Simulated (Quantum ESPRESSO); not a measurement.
# Collinear magnetic orders of CoTe2 (Mattagamite) with Quantum ESPRESSO

A self-consistent run ends on one state, which hangs on the start. Several orders of CoTe2 (Mattagamite) are started in Quantum ESPRESSO and their energies compared.

Calculated with Quantum ESPRESSO 7.5; PBE with U = 2.1 eV on Co d (ortho-atomic projectors); plane waves with GBRV 1.5 PBE potentials, no spin-orbit coupling.

The database entry behind the starting cell is an old determination (1938), so it need not match the best structure at ambient conditions.

### 1. Starting point

The structure is orthorhombic, space group Pnnm (No. 58). Conventional cell: a = 5.301 Å, b = 6.298 Å, c = 3.882 Å, α = 90.00°, β = 90.00°, γ = 90.00°. Nearest to Co lie 6 Te at 2.55 to 2.60 Å. Nearest to Te lie 3 Co at 2.55 to 2.60 Å and 1 Te at 2.92 Å. Farther neighbours and most contacts between anions are not listed.

The cell comes from the Crystallography Open Database.

### 2. Run 1, typed as ferro ++

The signs are those of the starting moments on the seeded atoms, the atoms that are given a moment.

Contents of pw.in:

```
&CONTROL
  calculation = 'scf'
  prefix = 'pwscf'
  outdir = './tmp'
  pseudo_dir = './pseudo'
  disk_io = 'nowf'
  tprnfor = .true.
  tstress = .true.
/
&SYSTEM
  ibrav = 0
  nat = 6
  ntyp = 2
  ecutwfc = 40
  ecutrho = 280
  nbnd = 42
  occupations = 'smearing'
  smearing = 'fd'
  degauss = 0.00734986
  nspin = 2
  starting_magnetization(1) = 0.1765
  starting_magnetization(2) = 0
/
&ELECTRONS
  conv_thr = 1.2d-08
  electron_maxstep = 150
  mixing_beta = 0.3
/
ATOMIC_SPECIES
Co     58.9332 co_pbe_v1.2.uspp.F.UPF
Te    127.6000 te_pbe_v1.uspp.F.UPF
CELL_PARAMETERS angstrom
   5.3010000000    0.0000000000    0.0000000000
   0.0000000000    6.2980000000    0.0000000000
   0.0000000000    0.0000000000    3.8820000000
ATOMIC_POSITIONS crystal
Co      0.0000000000    0.0000000000    0.0000000000
Co      0.5000000000    0.5000000000    0.5000000000
Te      0.2200000000    0.3600000000    0.0000000000
Te      0.2800000000    0.8600000000    0.5000000000
Te      0.7800000000    0.6400000000    0.0000000000
Te      0.7200000000    0.1400000000    0.5000000000
K_POINTS automatic
6 6 6 0 0 0
HUBBARD {ortho-atomic}
U Co-3d 2.1000
```

Started as:

```sh
> OMP_NUM_THREADS=1 mpirun -n 4 pw.x -nk 4 -in pw.in > pw.out
```

The log of the run:

```text
Program PWSCF v.7.5 starts

     Message from routine setup:
     using ibrav=0 with symmetry is DISCOURAGED, use correct ibrav instead

     K-points division:     npool     =       4
     Subspace diagonalization in iterative solution of the eigenvalue problem:

     G-vector sticks info
     --------------------
     sticks:   dense  smooth     PW     G-vecs:    dense   smooth      PW
     Sum        2655    1519    453                69181    29823    4873

     Using Slab Decomposition

     bravais-lattice index     =            0
     lattice parameter (alat)  =      10.0174  a.u.
     unit-cell volume          =     874.6063 (a.u.)^3
     number of atoms/cell      =            6
     number of atomic types    =            2
     number of electrons       =        58.00
     number of Kohn-Sham states=           42
     kinetic-energy cutoff     =      40.0000  Ry
     charge density cutoff     =     280.0000  Ry
     scf convergence threshold =      1.2E-08
     mixing beta               =       0.3000
     number of iterations used =            8  plain     mixing
     Exchange-correlation= SLA  PW   PBE  PBE
                           (   1   4   3   4   0   0   0)
     Hubbard projectors: ortho-atomic
     Hubbard parameters of DFT+U (Dudarev formulation) in eV:
     U(Co-3d) =  2.1000

     Internal variables: lda_plus_u =T, lda_plus_u_kind = 0

     Internal variables: orbital_resolved =F, hub_pot_fix =F, apply_U = F

     celldm(1)=  10.017438  celldm(2)=   0.000000  celldm(3)=   0.000000
     celldm(4)=   0.000000  celldm(5)=   0.000000  celldm(6)=   0.000000

     crystal axes: (cart. coord. in units of alat)
               a(1) = (   1.000000   0.000000   0.000000 )
               a(2) = (   0.000000   1.188078   0.000000 )
               a(3) = (   0.000000   0.000000   0.732315 )

     reciprocal axes: (cart. coord. in units 2 pi/alat)
               b(1) = (  1.000000  0.000000  0.000000 )
               b(2) = (  0.000000  0.841696  0.000000 )
               b(3) = (  0.000000  0.000000  1.365533 )

     PseudoPot. # 1 for Co read from file:
     co_pbe_v1.2.uspp.F.UPF
     Pseudo is Ultrasoft + core correction, Zval = 17.0
     Generated by new atomic code, or converted to UPF format
     Using radial grid of  863 points,  6 beta functions with:
                l(1) =   0
                l(2) =   0
                l(3) =   1
                l(4) =   1
                l(5) =   2
                l(6) =   2
     Q(r) pseudized with  8 coefficients,  rinner =    1.200   1.200   1.200
                                                       1.200   1.200

     PseudoPot. # 2 for Te read from file:
     te_pbe_v1.uspp.F.UPF
     Pseudo is Ultrasoft + core correction, Zval =  6.0
     Generated by new atomic code, or converted to UPF format
     Using radial grid of  891 points,  5 beta functions with:
                l(1) =   0
                l(2) =   0
                l(3) =   1
                l(4) =   1
                l(5) =   2
     Q(r) pseudized with  6 coefficients,  rinner =    1.800   1.800   1.800
                                                       1.800   1.800

     atomic species   valence    mass     pseudopotential
     Co               17.00    58.93320     Co( 1.00)
     Te                6.00   127.60000     Te( 1.00)

     Starting magnetic structure
     atomic species   magnetization
     Co              0.176
     Te              0.000

      8 Sym. Ops., with inversion, found ( 4 have fractional translation)

   Cartesian axes

     site n.     atom                  positions (alat units)
         1        Co     tau(   1) = (   0.0000000   0.0000000   0.0000000  )
         2        Co     tau(   2) = (   0.5000000   0.5940389   0.3661573  )
         3        Te     tau(   3) = (   0.2200000   0.4277080   0.0000000  )
         4        Te     tau(   4) = (   0.2800000   1.0217468   0.3661573  )
         5        Te     tau(   5) = (   0.7800000   0.7603697   0.0000000  )
         6        Te     tau(   6) = (   0.7200000   0.1663309   0.3661573  )

     number of k points=    64  Fermi-Dirac smearing, width (Ry)=  0.0073
                       cart. coord. in units 2pi/alat
        k(    1) = (   0.0000000   0.0000000   0.0000000), wk =   0.0046296
        k(    2) = (   0.0000000   0.0000000   0.2275889), wk =   0.0092593
        k(    3) = (   0.0000000   0.0000000   0.4551777), wk =   0.0092593
        k(    4) = (   0.0000000   0.0000000  -0.6827666), wk =   0.0046296
        k(    5) = (   0.0000000   0.1402826   0.0000000), wk =   0.0092593
        [... 59 further k-points ...]

     Dense  grid:    69181 G-vectors     FFT dimensions: (  54,  64,  40)

     Smooth grid:    29823 G-vectors     FFT dimensions: (  48,  48,  30)

     Check: negative core charge=   -0.000006
     Generating pointlists ...
     new r_m :   0.1984 (alat units)  1.9875 (a.u.) for type    1
     new r_m :   0.1984 (alat units)  1.9875 (a.u.) for type    2

     Initial potential from superposition of free atoms

     starting charge      55.9991, renormalised to      58.0000

     STARTING HUBBARD OCCUPATIONS:

     =================== HUBBARD OCCUPATIONS ===================
     ------------------------ ATOM    1 ------------------------
     Tr[ns(  1)] (up, down, total) =   5.00000  2.00000  7.00000
     Atomic magnetic moment for atom   1 =   3.00000
     [... lines left out ...]
     ------------------------ ATOM    2 ------------------------
     Tr[ns(  2)] (up, down, total) =   5.00000  2.00000  7.00000
     Atomic magnetic moment for atom   2 =   3.00000
     [... lines left out ...]
     Number of occupied Hubbard levels =   14.0000

     Atomic wfc used for Hubbard projectors are orthogonalized

     Starting wfcs are   42 randomized atomic wfcs

     Self-consistent Calculation

     iteration #  1     ecut=    40.00 Ry     beta= 0.30
     Davidson diagonalization with overlap
     ethr =  1.00E-02,  avg # of iterations =  5.2

     =================== HUBBARD OCCUPATIONS ===================
     ------------------------ ATOM    1 ------------------------
     Tr[ns(  1)] (up, down, total) =   4.17169  0.76407  4.93577
     Atomic magnetic moment for atom   1 =   3.40762
     [... lines left out ...]
     ------------------------ ATOM    2 ------------------------
     Tr[ns(  2)] (up, down, total) =   4.17169  0.76407  4.93577
     Atomic magnetic moment for atom   2 =   3.40762
     [... lines left out ...]
     Number of occupied Hubbard levels =    9.8715

     total energy              =    -696.86554684 Ry
     estimated scf accuracy    <      16.05425131 Ry

     total magnetization       =     7.02 Bohr mag/cell
     absolute magnetization    =     7.14 Bohr mag/cell

     iteration #  2     ecut=    40.00 Ry     beta= 0.30
     Davidson diagonalization with overlap
     ethr =  1.00E-02,  avg # of iterations =  3.0

     total energy              =    -701.63063101 Ry
     estimated scf accuracy    <      24.62793990 Ry

     total magnetization       =     0.34 Bohr mag/cell
     absolute magnetization    =     0.39 Bohr mag/cell

     iteration #  3     ecut=    40.00 Ry     beta= 0.30
     Davidson diagonalization with overlap
     ethr =  1.00E-02,  avg # of iterations =  2.0

     total energy              =    -702.73750335 Ry
     estimated scf accuracy    <       2.74628196 Ry

     total magnetization       =     1.76 Bohr mag/cell
     absolute magnetization    =     2.35 Bohr mag/cell

     [... further iterations left out ...]

     iteration # 23     ecut=    40.00 Ry     beta= 0.30
     Davidson diagonalization with overlap
     ethr =  9.28E-10,  avg # of iterations =  2.5

     total energy              =    -702.83215973 Ry
     estimated scf accuracy    <       0.00000021 Ry

     total magnetization       =     1.99 Bohr mag/cell
     absolute magnetization    =     2.69 Bohr mag/cell

     iteration # 24     ecut=    40.00 Ry     beta= 0.30
     Davidson diagonalization with overlap
     ethr =  3.59E-10,  avg # of iterations =  1.6

     total energy              =    -702.83215979 Ry
     estimated scf accuracy    <       0.00000008 Ry

     total magnetization       =     1.99 Bohr mag/cell
     absolute magnetization    =     2.69 Bohr mag/cell

     iteration # 25     ecut=    40.00 Ry     beta= 0.30
     Davidson diagonalization with overlap
     ethr =  1.33E-10,  avg # of iterations =  2.0

     total energy              =    -702.83215983 Ry
     estimated scf accuracy    <       0.00000002 Ry

     total magnetization       =     1.99 Bohr mag/cell
     absolute magnetization    =     2.69 Bohr mag/cell

     iteration # 26     ecut=    40.00 Ry     beta= 0.30
     Davidson diagonalization with overlap
     ethr =  2.74E-11,  avg # of iterations =  2.0

     Magnetic moment per site  (integrated on atomic sphere of radius R)
     atom   1 (R=0.198)  charge= 15.7821  magn=  1.1125
     atom   2 (R=0.198)  charge= 15.7821  magn=  1.1125
     atom   3 (R=0.198)  charge=  2.7176  magn= -0.0248
     atom   4 (R=0.198)  charge=  2.7176  magn= -0.0248
     atom   5 (R=0.198)  charge=  2.7176  magn= -0.0248
     atom   6 (R=0.198)  charge=  2.7176  magn= -0.0248

     End of self-consistent calculation

     =================== HUBBARD OCCUPATIONS ===================
     ------------------------ ATOM    1 ------------------------
     Tr[ns(  1)] (up, down, total) =   4.52555  3.42457  7.95012
     Atomic magnetic moment for atom   1 =   1.10098
     [... lines left out ...]
     ------------------------ ATOM    2 ------------------------
     Tr[ns(  2)] (up, down, total) =   4.52555  3.42457  7.95012
     Atomic magnetic moment for atom   2 =   1.10098
     [... lines left out ...]
     Number of occupied Hubbard levels =   15.9002

     Number of k-points >= 100: set verbosity='high' to print the bands.

     the Fermi energy is    10.6303 ev

!    total energy              =    -702.83215983 Ry
     estimated scf accuracy    <          6.8E-09 Ry
     smearing contrib. (-TS)   =      -0.00511368 Ry
     internal energy E=F+TS    =    -702.82704615 Ry

     The total energy is F=E-TS. E is the sum of the following terms:
     one-electron contribution =    -537.93048378 Ry
     hartree contribution      =     296.40097825 Ry
     xc contribution           =    -123.54625103 Ry
     ewald contribution        =    -337.92943714 Ry
     Hubbard energy            =       0.17814755 Ry

     total magnetization       =     1.99 Bohr mag/cell
     absolute magnetization    =     2.69 Bohr mag/cell

     convergence has been achieved in  26 iterations

     Forces acting on atoms (cartesian axes, Ry/au):

     atom    1 type  1   force =     0.00000000    0.00000000    0.00000000
     atom    2 type  1   force =     0.00000000    0.00000000   -0.00000000
     atom    3 type  2   force =     0.00071284    0.00767738    0.00000000
     atom    4 type  2   force =    -0.00071284    0.00767738   -0.00000000
     atom    5 type  2   force =    -0.00071284   -0.00767738    0.00000000
     atom    6 type  2   force =     0.00071284   -0.00767738   -0.00000000

     Total force =     0.015421     Total SCF correction =     0.000029

     Computing stress (Cartesian axis) and pressure

          total   stress  (Ry/bohr**3)                   (kbar)     P=       46.16
   0.00025387   0.00000000   0.00000000           37.35        0.00        0.00
   0.00000000   0.00034524   0.00000000            0.00       50.79        0.00
   0.00000000   0.00000000   0.00034231            0.00        0.00       50.36

=------------------------------------------------------------------------------=
   JOB DONE.
=------------------------------------------------------------------------------=
```

Run time: 3.6 min. Hardware: 4 MPI ranks of Arm Neoverse V2, shared host; peak memory 1 GiB.

Spin moment in the atom's sphere by atom:

| atom | spin moment in the atom's sphere (μB) |
| --- | --- |
| Co1 | 1.11 |
| Co2 | 1.11 |
| Te3 | -0.02 |
| Te4 | -0.02 |
| Te5 | -0.02 |
| Te6 | -0.02 |

This step gave:

| Quantity | Value |
| --- | --- |
| smearing term TS | 0.06958 eV |
| pressure | 4.616 GPa |
| magnetization | 1.989 μB |
| absolute magnetization | 2.685 μB |
| final state | ferromagnetic |

(Continued in part 2 of 2.)

[Logs and program files are shortened in this print: banners, set-up blocks, solver, clock and traceback lines can be left out without a mark of their own.]

[Logs are printed without paths, hosts, clocks, repeated set-up lines and the standing remarks that a program may print on its own settings, such as how far it seeks lower states.]

[Hosts, paths, dates, database ids (printed as entryN), source tags and the programs' standing remarks are cut or masked in the printed files.]

[Where a cell is said to come from a database of computed structures, the database is the Materials Project.]
